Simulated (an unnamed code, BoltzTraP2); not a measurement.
## LiF: band edges, effective masses and transport

How do electrons and holes move in LiF? Find the band edges, their curvature and the transport coefficients against doping.

Method: DFT LDA, scalar-relativistic, plane waves, PAW, in the unnamed code.

Most raw output is cut from this account.

### Step 1. The starting structure

It takes space group P6_3mc (No. 186, hexagonal). Conventional cell: a = 3.061 Å, b = 3.061 Å, c = 4.807 Å, α = 90.00°, β = 90.00°, γ = 120.00°. Nearest to Li lie 4 F at 1.85 to 1.86 Å. Nearest to F lie 4 Li at 1.85 to 1.86 Å. Farther neighbours and most contacts between anions are not listed.

### Step 2. A first look on a coarse mesh

A cheap first run: it tells metal from semiconductor and sets the mesh and the occupations of what follows.

Contents of input.yaml:

```yaml
crystal:
  lattice:
    - [3.06094, 0.0, 0.0]
    - [-1.53047, 2.650852, 0.0]
    - [0.0, 0.0, 4.807325]
  atoms:
    - { symbol: Li, position: [0.333333, 0.666667, 0.381154] }
    - { symbol: Li, position: [0.666667, 0.333333, 0.881154] }
    - { symbol: F, position: [0.333333, 0.666667, 0.993844] }
    - { symbol: F, position: [0.666667, 0.333333, 0.493844] }
kpoints:
  mp_grid: { grid: [6, 6, 4] }
hamiltonian:
  xc: lda
scf:
  occupations: { method: gaussian, width: 0.1 }
output:
  forces: true
  stress: true
  eigenvalues: true
```

Launch:

```console
dft run input.yaml --threads 2 --pin off --max-ram 5120MiB --backend cpu --events-out ev --progress --plain --runs-dir out
```

Run time: 0.61 s. Hardware: 2 threads of Arm Neoverse V2, shared host; peak memory 0.26 GiB; 1.1 s of CPU time.

A gap read on the k-mesh alone can miss the band edges.

This step gave:

```
free energy                         : -1997.1896 eV
pressure                            : -2.961 GPa
energy per atom                     : -499.2974 eV
volume per atom                     : 9.752 Å³
VBM k                               : 0, 0, 0
CBM k                               : 0, 0, 0
gap on the ground-state mesh        : 7.604 eV
direct gap on the ground-state mesh : 7.604 eV
```

The cell starts stretched (-3.0 GPa), and the mesh shows a gap of 7.60 eV.

### Step 3. Relaxation

Band edges move by tens of meV for each per cent of volume, so cell and ions are relaxed before anything is read from the bands.

input.yaml, the sections that differ from step 2:

```yaml
kpoints:
  mp_grid: { grid: [9, 9, 6] }
scf:
  occupations: { method: gaussian, width: 0.02 }
output:
  forces: true
  stress: true
  eigenvalues: true
  write_density: true
  write_potential: true
  elf: true
  volumetric_format: npy
relax:
  adjacent_minimum: "off"
  f_tol: 0.005
  max_steps: 80
  cell: { stress_tol: 0.05 }
# crystal, hamiltonian: as in step 2
```

Elapsed: 13 s, on 2 threads; peak memory 0.32 GiB.

Step by step:

```
step  energy less that of the first step (eV)  largest force component (eV/Å)  pressure (GPa)  volume (Å³)
   1                                   0.0000                          0.0097           -2.96        39.01
   2                                  -0.0126                          0.0053           -2.00        38.42
   3                                  -0.0265                          0.0078            0.09        37.24
   4                                  -0.0265                          0.0058            0.05        37.25
   5                                  -0.0264                          0.0007            0.00        37.28
  6*                                  -0.0193                          0.0007           -0.40        37.28
   7                                  -0.0209                          0.0006            0.00        37.05
  8*                                  -0.0197                          0.0006           -0.04        37.05
   9                                  -0.0198                          0.0002            0.00        37.03
 10*                                  -0.0198                          0.0002            0.00        37.03
```

Relaxation steps marked * repeat the geometry before them on a plane-wave basis chosen anew for their cell, so energy and pressure can jump there.

Forces are held to the 12 operations that the run works with; a distortion that breaks them can't arise in this run.

```
conventional cell, symmetrised  before  after  change
                         a (Å)   3.061  3.029  -1.0 %
                         b (Å)   3.061  3.029  -1.0 %
                         c (Å)   4.807  4.659  -3.1 %
              volume (Å³/atom)    9.75   9.26  -5.1 %
```

The atoms that moved most (Å, as changes of fractional coordinates times the final cell):

```
atom     dx     dy      dz  length
  F3  0.000  0.000  -0.013   0.013
 Li2  0.000  0.000   0.013   0.013
 Li1  0.000  0.000   0.013   0.013
  F4  0.000  0.000  -0.013   0.013
```

The relaxed structure:

```xyz
4
Lattice="3.0293 0.0000 0.0000 -1.5147 2.6235 0.0000 0.0000 0.0000 4.6591" Properties=species:S:1:pos:R:3 pbc="T T T"
Li    0.0000    1.7490    1.7887
Li    1.5147    0.8745    4.1182
F     0.0000    1.7490    4.6175
F     1.5147    0.8745    2.2880
```

This step gave:

```
free energy                         : -1997.2093 eV
pressure                            : -0.002784 GPa
energy per atom                     : -499.3023 eV
volume per atom                     : 9.257 Å³
gap on the ground-state mesh        : 7.838 eV
direct gap on the ground-state mesh : 7.838 eV
```

ELF in the ac plane at fractional y = 0.333, with atoms of Li and F within 0.2 Å of it. It is the smooth field of the valence electrons, not physical close to the nuclei.

Ten even steps from '0' (0.00) to '9' (0.99):
```
4666652005896101
3566541028999400
2455431038999500
0233310027999400
0011100002453000
0000000000000000
0000000112222110
1000002456666642
2000014678888765
4100035788778876
4100036787667887
4100036887446787
4100036787556887
3000025788777876
2000014678888875
1000002567777753
0000000245665431
0000000012332100
0000000000000000
1122210000000000
2344431000000001
4555542100000002
4566653100000002
4666653101331002
```
Columns run along a (3.0 Å), rows up along c (4.7 Å). Atoms in or near the plane, at fractional coordinates: Li at (0.67, 0.88), F at (0.67, 0.49).

Electrostatic potential energy in the ac plane at fractional y = 0.333, with atoms of Li and F within 0.2 Å of it. With pseudopotentials it is smooth inside the atoms' cores, unlike the true potential.

Ten even steps from '0' (-37 eV) to '9' (7 eV):
```
9999999864334579
9999999753112468
9999999752002468
9999999853223479
9999999875444689
9999999987667899
9999999999888999
9999999999999999
9999999997546899
9999999962001499
9999999830000169
9999999620000059
9999999720000159
9999999841000379
9998999985324799
9999999999889999
9999999999999999
9999999999999999
9999999999999999
9999999999999999
9999999999999999
9999999999999999
9999999998888999
9999999986556789
```
Columns run along a (3.0 Å; values clipped at the 3rd and 97th percentile), rows up along c (4.7 Å). Atoms in or near the plane, at fractional coordinates: Li at (0.67, 0.88), F at (0.67, 0.49).

Valence density in the ac plane at fractional y = 0.333, with atoms of Li and F within 0.2 Å of it. It is the smooth field of the valence electrons, not physical close to the nuclei.

Ten steps, logarithmic in the rise over the least value, from '_' (0 e/Å³) to '@' (13 e/Å³):
```
::::----::::....::++****++--....
..::::::::::....==##%%%%##++::..
................==##%%@@%%++::..
__........____..--**##%%##==..__
________________..--++++==::____
________________....::::....____
________________....::::::....__
______________..::--------::....
..__________..::--==++++++==--..
..________..::--++**######++==::
..________..::==**%%@@@@%%##++--
::..______..--==##%%@@@@@@##++--
::..______..--==**%%@@@@@@##++--
..________..::==++##%%%%##**==--
..________....--==++******==--::
____________..::----======--::..
______________....::::::::....__
__________________........______
________________________________
________________________________
............____________________
....::::::....________________..
..::::::::::....______________..
::::------::......::----::......
```
Columns run along a (3.0 Å), rows up along c (4.7 Å). Atoms in or near the plane, at fractional coordinates: Li at (0.67, 0.88), F at (0.67, 0.49).

### Step 4. Tighter thresholds

The runs that follow take small differences, which need a base closer to rest than an ordinary relaxation gives.

Contents of input.yaml:

```yaml
crystal:
  lattice:
    - [3.0293214283, 0.0, 0.0]
    - [-1.5146607141, 2.6234693131, 0.0]
    - [0.0, 0.0, 4.6590731672]
  atoms:
    - { symbol: Li, position: [0.3333333333, 0.6666666667, 0.3839139501] }
    - { symbol: Li, position: [0.6666666667, 0.3333333333, 0.8839139501] }
    - { symbol: F, position: [0.3333333333, 0.6666666667, 0.9910840499] }
    - { symbol: F, position: [0.6666666667, 0.3333333333, 0.4910840499] }
kpoints:
  mp_grid: { grid: [9, 9, 6] }
hamiltonian:
  xc: lda
scf:
  occupations: { method: fixed }
output:
  forces: true
  stress: true
  eigenvalues: true
relax:
  adjacent_minimum: "off"
  f_tol: 0.001
  max_steps: 60
  cell: { stress_tol: 0.01 }
```

Wall time 8.4 s (2 threads); peak memory 0.31 GiB; 16 s of CPU time.

Little changed from the start: no atom moved by 0.005 Å and no cell edge by 0.1 %.

Numbers from this step:

| Property | Result |
| --- | --- |
| free energy | -1997.2092 eV |
| pressure | -9.40e-4 GPa |
| volume per atom | 9.255 Å³ |
| gap on the ground-state mesh | 7.836 eV |
| direct gap on the ground-state mesh | 7.836 eV |

### Step 5. Band mesh and path

Transport needs the bands over the whole zone. They are solved at fixed density on 21×21×12 points, with empty bands.

Contents of input.yaml:

```yaml
crystal:
  lattice:
    - [3.0305173268, 0.0, 0.0]
    - [-1.5152586634, 2.6245049916, 0.0]
    - [0.0, 0.0, 4.6545873751]
  atoms:
    - { symbol: Li, position: [0.3333333333, 0.6666666667, 0.384115548] }
    - { symbol: Li, position: [0.6666666667, 0.3333333333, 0.884115548] }
    - { symbol: F, position: [0.3333333333, 0.6666666667, 0.990882452] }
    - { symbol: F, position: [0.6666666667, 0.3333333333, 0.490882452] }
kpoints:
  mp_grid: { grid: [9, 9, 6] }
  band_path:
    path:
      - [[0.0, 0.0, 0.0], [0.5, 0.0, 0.0], [0.33333333, 0.33333333, 0.0], [0.0, 0.0, 0.0], [0.0, 0.0, 0.5], [0.5, 0.0, 0.5], [0.33333333, 0.33333333, 0.5], [0.0, 0.0, 0.5]]
      - [[0.5, 0.0, 0.5], [0.5, 0.0, 0.0]]
      - [[0.33333333, 0.33333333, 0.5], [0.33333333, 0.33333333, 0.0]]
    npoints: 8
hamiltonian:
  xc: lda
scf:
  occupations: { method: gaussian, width: 0.01 }
  n_extra_bands: 10
output:
  eigenvalues: true
  boltztrap: { nscf_kmesh: [21, 21, 12] }
checkpoint:
  read: start.run
  write: ck
  compress: false
  write_wavefunctions: false
  write_every: 100000
```

Wall time 9.2 s (2 threads); peak memory 0.34 GiB.

Electronic bands along the path, in eV, zero at the Fermi level of the run; v1 is the highest filled band, c1 the lowest empty one:

```
    point     v4     v3     v2     v1    c1    c2
        Γ  -4.55  -4.16  -4.16  -3.92  3.92  8.33
  halfway  -4.88  -4.78  -4.27  -4.13  5.23  8.89
        M  -5.16  -5.14  -4.56  -4.40  7.22  8.33
  halfway  -5.28  -4.82  -4.75  -4.49  7.58  8.77
        K  -5.28  -5.09  -4.63  -4.63  8.04  9.36
  halfway  -4.97  -4.65  -4.44  -4.20  5.63  8.96
        Γ  -4.55  -4.16  -4.16  -3.92  3.92  8.33
  halfway  -4.49  -4.33  -4.22  -4.22  4.41  7.32
        A  -4.36  -4.36  -4.36  -4.36  5.68  5.68
  halfway  -4.58  -4.58  -4.57  -4.57  6.33  6.33
        L  -4.79  -4.79  -4.57  -4.57  7.16  7.16
  halfway  -5.15  -5.15  -4.40  -4.40  7.66  7.66
        H  -5.45  -5.45  -4.34  -4.34  8.52  8.52
  halfway  -4.83  -4.83  -4.45  -4.45  6.58  6.58
        A  -4.36  -4.36  -4.36  -4.36  5.68  5.68
jump to L  -4.79  -4.79  -4.57  -4.57  7.16  7.16
  halfway  -5.05  -4.93  -4.52  -4.46  7.17  7.68
        M  -5.16  -5.14  -4.56  -4.40  7.22  8.33
jump to H  -5.45  -5.45  -4.34  -4.34  8.52  8.52
  halfway  -5.38  -5.30  -4.47  -4.47  8.17  9.04
        K  -5.28  -5.09  -4.63  -4.63  8.04  9.36
```

On this path the gap is direct, 7.84 eV, with the valence top at Γ and the conduction bottom at Γ.

### Step 6. Curvature at the band edges

Central differences along 13 directions give the curvature at each extremum. Two step lengths are used, which the caption names.

input.yaml, the sections that differ from step 5:

```yaml
kpoints:
  mp_grid: { grid: [9, 9, 6] }
output:
  eigenvalues: true
  eigenstates:
    kpoints:
      - [0.0, 0.0, 0.0]
      - [0.003858575, -0.001929287, 0.0]
      - [0.0, 0.003341624, 0.0]
      - [0.0, 0.0, 0.005926405]
      - [0.002728424, 0.000998673, 0.0]
      - [0.002728424, -0.003727097, 0.0]
      - [0.002728424, -0.001364212, 0.004190601]
      - [0.002728424, -0.001364212, -0.004190601]
      [... 98 more points cut here ...]
# crystal, hamiltonian, scf, checkpoint: as in step 5
```

Elapsed: 3.7 s, on 2 threads; peak memory 0.29 GiB.

This step gave:

| Quantity | Value |
| --- | --- |
| gap | 7.835 eV |
| least direct gap at the extrema | 7.835 eV |

Principal masses from central differences at 0.008 and 0.03 1/Å; none where several bands meet, where no mass tensor could be fitted or where the gap at the point is too small for a parabola. Band extrema:

```
      band  point  k1  k2  k3  valleys in the zone  degeneracy  E - E_VBM (eV)  direct gap there (eV)  m1 (m_e)  m2 (m_e)  m3 (m_e)  DOS mass of one valley (m_e)  conductivity mass (m_e)  non-parabolicity (1/eV)
conduction      Γ   0   0   0                    1           1           7.835                  7.835     0.847     0.882     0.882                          0.87                     0.87                        -
   valence      Γ   0   0   0                    1           1               0                  7.835     0.995      6.16       6.2                          3.36                     2.26                        -
```

Cartesian directions of the cell. Directional masses, by row:

```
      band  point  branch from the edge  offset from the edge (eV)  m along 100 (m_e)  m along 010 (m_e)  m along 001 (m_e)  m along 110 (m_e)  m along 101 (m_e)  m along 011 (m_e)  m along 111 (m_e)
conduction      Γ                     1                          0              0.882              0.882              0.847              0.882              0.865              0.864               0.87
   valence      Γ                     1                          0               6.19               6.08              0.992               6.14               1.72               1.72               2.26
```

Band alignment, in eV, zero at the valence-band maximum:

```
              energy (eV)
conduction Γ         7.84
   valence Γ         0.00
```

The refined gap is 7.835 eV, within a few meV of the value on the ground-state mesh.

(Continued in part 2 of 3.)

[Launcher and loader lines and one remark on files are left out of these logs.]

[Logs are printed without paths, hosts, clocks, repeated set-up lines and the standing remarks that a program may print on its own settings, such as how far it seeks lower states.]

[Hosts, paths, dates, database ids (printed as entryN), source tags and the programs' standing remarks are cut or masked in the printed files.]
